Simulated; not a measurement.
# Formation energy and levels of the substitutional impurity Rb_Al in Al2O3 (R-3c)

Charge states of Rb_Al in Al2O3 (R-3c), set against the band edges. Model: a cell of 80 host atoms with 1 Al taken out and 1 Rb put in.

Calculated with an electronic-structure code; place-levels on PBEsol runs: charge-transition levels and formation energies with image-charge correction and potential alignment at the atomic sites; PAW set soft_1.

Experimental background.

“Multi-petahertz electron interference in Cr:Al2O3 solid-state material” (2018, pmc:5906618) quotes from earlier work for Al2O3, alpha (corundum) (high-purity reference sample): band gap (optical band gap of host from absorption) 8.7 eV [literature value quoted for a high-purity sample; optical absorption edge, temperature …].

**1. Starting point**

The cell holds 80 atoms: 31 Al, 1 Rb and 48 O. Cell: a = 10.278 Å, b = 10.278 Å, c = 10.278 Å, α = 55.3°, β = 55.3°, γ = 55.3°. It derives from Al2O3 (space group R-3c). Nearest the centre at fractional (0.426, 0.426, 0.426): Rb2 at 0.00 Å, O49 at 1.86 Å, O20 at 1.86 Å, O26 at 1.86 Å, O47 at 1.97 Å, O25 at 1.97 Å, O18 at 1.97 Å, Al1 at 2.66 Å.

The host's dielectric constants go in as inputs: (3.29, 3.29, 3.26) for the electrons alone, (9.66, 9.66, 11.75) with the ions, from a response run on this crystal (DFPT, PBEsol) at that run's own cell.

The cell's shortest repeat is 9.5 Å.

**2. The runs of each charge state**

Levels follow from differences of total energies between charge states, each relaxed by itself.

Each atom starts 0.05 Å or so off its site in a random direction: a symmetric start keeps its symmetry, and would miss off-centre moves and Jahn–Teller distortions. Forces are taken at one point at (¼, ¼, ¼). The cell holds 2 electrons more than the neutral one, with a uniform background that keeps it neutral on the whole.

The sampling was tested on the host first: at the k-points planned (1x1x1 shifted 0.25 0.25 0.25) its energy lies 0.004 eV an atom from the dense-mesh value, under the bound of 0.02 eV set for this test; that bounds the host's error, not the defect's.

One state's input; the others differ in charge, spin, start and seed, and in occupations where the table says so.

Contents of qm2.relax/input.yaml:

```yaml
crystal:
  lattice:
    - [4.77330533, 2.75586912, 8.67524507]
    - [-4.77330533, 2.75586912, 8.67524507]
    - [0.0, -5.51173823, 8.67524507]
  atoms:
    - { symbol: Al, position: [0.3239766, 0.3239766, 0.3239766] }
    - { symbol: Rb, position: [0.4260234, 0.4260234, 0.4260234] }
[... 8 atom lines left out ...]
    - { symbol: Al, position: [0.3239766, 0.3239766, 0.8239766] }
[... 4 atom lines left out ...]
    - { symbol: O, position: [0.47208415, 0.125, 0.77791585] }
[... 1 atom line left out ...]
    - { symbol: O, position: [0.375, 0.22208415, 0.52791585] }
[... 1 atom line left out ...]
    - { symbol: O, position: [0.27791585, 0.47208415, 0.625] }
    - { symbol: Al, position: [0.3239766, 0.8239766, 0.3239766] }
[... 3 atom lines left out ...]
    - { symbol: O, position: [0.22208415, 0.52791585, 0.375] }
    - { symbol: O, position: [0.47208415, 0.625, 0.27791585] }
[... 2 atom lines left out ...]
    - { symbol: O, position: [0.125, 0.77791585, 0.47208415] }
[... 3 atom lines left out ...]
    - { symbol: Al, position: [0.0739766, 0.5739766, 0.5739766] }
[... 4 atom lines left out ...]
    - { symbol: O, position: [0.375, 0.72208415, 0.52791585] }
[... 2 atom lines left out ...]
    - { symbol: Al, position: [0.8239766, 0.3239766, 0.3239766] }
[... 5 atom lines left out ...]
    - { symbol: O, position: [0.52791585, 0.375, 0.22208415] }
[... 1 atom line left out ...]
    - { symbol: O, position: [0.625, 0.27791585, 0.47208415] }
    - { symbol: O, position: [0.77791585, 0.47208415, 0.125] }
[... 2 atom lines left out ...]
    - { symbol: Al, position: [0.5739766, 0.0739766, 0.5739766] }
[... 3 atom lines left out ...]
    - { symbol: O, position: [0.52791585, 0.375, 0.72208415] }
[... 5 atom lines left out ...]
    - { symbol: Al, position: [0.5739766, 0.5739766, 0.0739766] }
[... 1 atom line left out ...]
    - { symbol: O, position: [0.72208415, 0.52791585, 0.375] }
[... 14 atom lines left out ...]
    - { symbol: O, position: [0.77791585, 0.97208415, 0.625] }
  host:
    repeats: [2, 2, 2]
    atoms:
      - { symbol: Al, position: [0.6479532, 0.6479532, 0.6479532] }
      - { symbol: Al, position: [0.8520468, 0.8520468, 0.8520468] }
      # ... 8 more atoms of the perfect host
total_charge: -2
basis:
  ecutwfc: 420
  xc_grid: 2
hamiltonian:
  xc: pbesol
  pseudopotentials: { kind: paw, paw: { folder: soft_1 }, xc_functional: pbe }
kpoints:
  mp_grid: { grid: [1, 1, 1], shift: [0.25, 0.25, 0.25] }
scf:
  occupations: { method: fixed }
  max_iter: 60
output:
  forces: true
  charged_corrections:
    epsilon: [3.29, 3.29, 3.26]
    static_epsilon: [9.66, 9.66, 11.75]
    defect_position: [0.426023, 0.426023, 0.426023]
relax:
  f_tol: 0.02
  max_steps: 80
  random_displacement: { amplitude: 0.05, seed: 1596 }
checkpoint:
  write: "../qm2.relax.run"
  compress: false
  write_wavefunctions: true
  write_every: 100000
```

Command:

```sh
$ dft run input.yaml --threads 4 --pin off --max-ram 7536MiB --backend cpu --events-out ev --progress --plain --runs-dir out
```

Defect states can disperse in a cell of this size, so the energy is taken again at a 2×2×2 shifted mesh, on the relaxed structure.

The run of this state that the levels use, under PBEsol:

Contents of qm2.point/input.yaml:

```yaml
crystal:
  checkpoint: "../qm2.relax.run"
  host: checkpoint
total_charge: -2
basis:
  ecutwfc: 420
  xc_grid: 2
hamiltonian:
  xc: pbesol
  pseudopotentials: { kind: paw, paw: { folder: soft_1 }, xc_functional: pbe }
kpoints:
  mp_grid: { grid: [2, 2, 2], shift: [0.5, 0.5, 0.5] }
scf:
  occupations: { method: fermi_dirac, width: 0.01 }
  max_iter: 60
output:
  forces: true
  eigenvalues: true
  charged_corrections:
    epsilon: [3.29, 3.29, 3.26]
    static_epsilon: [9.66, 9.66, 11.75]
    defect_position: [0.426023, 0.426023, 0.426023]
  eigenstates: { localisation: true }
  populations: true
checkpoint:
  read: "../qm2.relax.run"
  write: "../qm2.point.run"
  compress: false
  write_wavefunctions: false
  write_every: 100000
```

Command:

```sh
$ dft run input.yaml --threads 4 --pin off --max-ram 7536MiB --backend cpu --events-out ev --progress --plain --runs-dir out
```

Relaxations under PBEsol at one point at (¼, ¼, ¼); times on 4 threads of Arm Neoverse V2, shared host:

```csv
charge,moment (μB),occupations,outcome,steps,largest displacement against the far atoms (Å),time
−2,0,fixed,converged,7,0.60,47 s
−1,1,fixed,converged,13,0.62,3.8 min
0,0,fixed,converged,12,0.60,1.8 min
0,2,fixed,converged,9,0.59,2.2 min
+1,1,fixed,converged,11,0.53,3.9 min
+1,3,fixed,converged,7,0.50,1.8 min
```

Single points under PBEsol at a 2×2×2 shifted mesh; times on 4 threads of Arm Neoverse V2, shared host:

```csv
charge,moment (μB),occupations,outcome,time
−2,0,fermi-dirac,converged,25 s
−1,1,fermi-dirac,converged,2.2 min
0,0,fermi-dirac,converged,57 s
0,2,fermi-dirac,converged,2.2 min
+1,1,fermi-dirac,converged,2.5 min
+1,3,fermi-dirac,converged,2 min
```

Distances (Å) from Rb2 to the nearest atoms after relaxation with PBEsol:

```csv
charge,moment (μB),1.,2.,3.,4.,5.,6.
−2,0,O 2.21,O 2.21,O 2.21,O 2.58,O 2.58,O 2.58
−1,1,O 2.14,O 2.20,O 2.22,O 2.54,O 2.57,O 2.62
0,0,O 2.10,O 2.20,O 2.20,O 2.52,O 2.52,O 2.61
0,2,O 2.18,O 2.18,O 2.19,O 2.55,O 2.55,O 2.55
+1,1,O 2.15,O 2.20,O 2.20,O 2.49,O 2.49,O 2.52
+1,3,O 2.20,O 2.20,O 2.20,O 2.49,O 2.49,O 2.49
```

**3. Levels against the band edges, PBEsol**

A charged cell interacts with its images and the background, and its potential has another zero than the host's. place-levels removes the first by a point-charge model, screened by the static dielectric constant since the ions have relaxed around the charge, and the second by comparing potentials at atoms far from the defect.

The host is a run of the defect-free crystal in the same cutoffs, grids and k-points, so that basis and sampling errors cancel in part in the differences. The host is run in a cell of 10 atoms on a matching mesh. Its band edges are searched through the zone by a band path, so the gap is smaller than, or equal to, that on the mesh. Chemical potentials are energies per atom of Al (fcc) and Rb (bcc), run with the same functional and cutoff.

Contents of levels.point.yaml:

```yaml
host:
  run: host.point.run
states: [qm2.point.run, qm1_M1.point.run, q0.point.run, q0_M2.point.run, qp1_M1.point.run, qp1_M3.point.run]
geometry_from:
  qm2.point.run: qm2.relax.run
  qm1_M1.point.run: qm1_M1.relax.run
  q0.point.run: q0.relax.run
  q0_M2.point.run: q0_M2.relax.run
  qp1_M1.point.run: qp1_M1.relax.run
  qp1_M3.point.run: qp1_M3.relax.run
  host.point.run: host.relax.run
chemical_potentials:
  Al:
    energy: -524.554572
    dataset: <sha256 of the dataset>
  Rb:
    energy: -3217.00548
    dataset: <sha256 of the dataset>
epsilon: [3.29, 3.29, 3.26]
static_epsilon: [9.66, 9.66, 11.75]
vertical:
  - { from: qm2.point.run, to: qm2.point_neutral.run }
  - { from: qm1_M1.point.run, to: qm1_M1.point_neutral.run }
  - { from: qp1_M1.point.run, to: qp1_M1.point_neutral.run }
  - { from: qp1_M3.point.run, to: qp1_M3.point_neutral.run }
```

Command:

```sh
$ dft place-levels levels.point.yaml -- --threads 4 --pin off --max-ram 7536MiB
```

It took 0.52 s on 4 threads of Arm Neoverse V2, shared host.

The runs that follow: effect of the sampling.

**Question.** What will these runs give for the gap of the host and level (plus 1/0)?

Of the charges placed (−2, −1, 0 and +1), the lowest changes at 0.37 eV (+1/0), 1.29 eV (0/−1) and 2.08 eV (−1/−2) above the valence top, in a gap of 6.04 eV. Charges above +1 and below −2 were not placed, so these runs say nothing of levels that involve them. States placed: +1 at 1 μB and 3 μB; 0 at 2 μB and 0 μB; −1 at 1 μB; −2 at 0 μB. Other spin states or structures, where not listed, weren't placed.

```
gap of the host                                                             : 6.04 eV (PBEsol)
level (plus 1/0)                                                            : 0.37 eV above the valence top
level (0/minus 1)                                                           : 1.29 eV above the valence top
level (minus 1/minus 2)                                                     : 2.08 eV above the valence top
lowest of the charges placed, just above the valence top (0.02 eV)          : +1
lowest of the charges placed, just below the conduction bottom (0.02 eV)    : −2
lowest formation energy at mid-gap of the charges run, elemental references : 9.69 eV
```

Rb is taken at its element; compounds, which aren't counted here, bound the chemical potentials and would shift these formation energies. Going from one point at (¼, ¼, ¼) to a 2×2×2 shifted mesh moves the levels that carry no band-filling term by up to 0.14 eV and formation energies against the elements by up to 0.28 eV. The program doubts the alignment of potentials for at least one state, a sign that the cell is small. Keep in mind: PBEsol makes the gap too small and tends to spread out bound carriers; where a gas molecule sets a chemical potential or the host's formation energy, its binding is uncorrected; force components of up to 0.52 eV/Å remain in a run at the final settings.

Calculation against experiment:

| quantity | measured | PBEsol |
| --- | --- | --- |
| band gap (least gap of the host; the measured gap is an optical one, which needn't be the least gap) (eV) | 8.7 | 6.04 (-2.66 eV) |

Measured values from pmc:5906618 (2018).

How well it matches: The band gap is off by -2.66 eV: a clear miss. Local and semilocal functionals usually give gaps below the measured ones. An optical gap can lie under the band gap by the exciton's binding. Zero-point and thermal motion shift the measured gap.

[Logs are printed without paths, hosts, clocks, repeated set-up lines and the standing remarks that a program may print on its own settings, such as how far it seeks lower states.]

[Hosts, paths, dates, database ids (printed as entryN), source tags and the programs' standing remarks are cut or masked in the printed files.]

[Where a table of states has a column of steps, it counts the stored structures, which are thinned; the runs took as many ionic steps or more.]

[A defect's name tells the site on which it was built; relaxed atoms can leave that site.]

[For some hosts the program warned that the k-mesh of the response run may be too coarse for force constants and the static dielectric constant; such warnings are not shown here.]
